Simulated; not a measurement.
## AlN (P6_3/mmc): heat capacity C_V against temperature, fitted and tested on a withheld row

System: AlN (P6_3/mmc), 2 Al and 2 N in the cell. Cell as run: a = 3.276, b = 3.276, c = 4.101 Å, angles 90.0, 90.0, 120.0°, 4 atoms. From the study “Lattice dynamics of AlN (P6_3/mmc)”.

Method: DFT LDA, scalar-relativistic, plane waves, PAW; PAW set soft_1. Settings shared by all rows: cutoff 420 eV, 9×9×8 k-mesh, 3×3×4 q-mesh, fixed occupations, PAW set soft 1. The program's warnings: phonon interpolation lacks quadrupole term. Without the field, the optical modes at Γ span 286 to 702 cm⁻¹. With the macroscopic field of the longitudinal modes the top of the zone-centre spectrum lies at 935 cm⁻¹, against 702 cm⁻¹ without it. These are harmonic frequencies at zero temperature: anharmonic shifts, linewidths and thermal expansion are left out.

Harmonic thermodynamic functions per atom, from the density of states. Interpolated from a 3×3×4 q mesh.

Results; the value marked ? is withheld:

```csv
temperature (K),heat capacity C_V (J/mol-atom/K)
0,0.00
50,0.42
100,2.98
200,10.23
300,15.57
400,18.76
500,20.64
600,21.81
700,22.57
800,23.09
900,?
1000,23.73
```

Q: Fit the rows given and predict the heat capacity C_V at temperature = 900 K.

**Law.** At high temperature the harmonic heat capacity approaches 3R as C_V = 3R (1 − Θ²/20T²), a straight line in 1/T², with Θ the second-moment Debye temperature. Only rows above 0.85 × 3R are used. In symbols, C_V = c0 + c1 (10⁴/T²), with heat capacity C_V in J/mol-atom/K.

**Fit.** Least squares on 4 rows: the means are 0.0184528 for 10⁴/T² and 22.8 for the value; the sums about the means are Sxx = 1.7023e-4 and Sxy = -0.0183628. So c1 = Sxy/Sxx = -107.872 and c0 = 22.8 − c1 × 0.0184528 = 24.7905.

```csv
temperature (K),10⁴/T²,computed,fit,computed − fit
600,0.027778,21.81,21.794,0.016
700,0.020408,22.57,22.589,-0.019
800,0.015625,23.09,23.105,-0.015
1000,0.01,23.73,23.712,0.018
```

The intercept, 24.79, stands against 3R = 24.94 J/(mol K). From the slope, Θ = √(−20 × 10⁴ c1 / c0) = 933 K. The 1/T⁴ term that the line leaves out flattens the slope, so this Θ is somewhat low.

**Prediction.** At temperature = 900 K, 10⁴/T² = 0.012346, so the law predicts 23.459 J/mol-atom/K. The computed value is 23.46 J/mol-atom/K, within one unit of its last digit of the prediction. The row lies between fitted rows, so this is an interpolation. The miss is of the size of the rounding of the printed values.

Cost of the run (DFPT phonons, LDA, AlN, 4 atoms, k-mesh 9×9×8, cutoff 420 eV, q-mesh 3×3×4): 76 s of wall time on 4 threads of Arm Neoverse V1, shared host.

[Logs are printed without paths, hosts, clocks, repeated set-up lines and the standing remarks that a program may print on its own settings, such as how far it seeks lower states.]

[Hosts, paths, dates, database ids (printed as entryN), source tags and the programs' standing remarks are cut or masked in the printed files.]
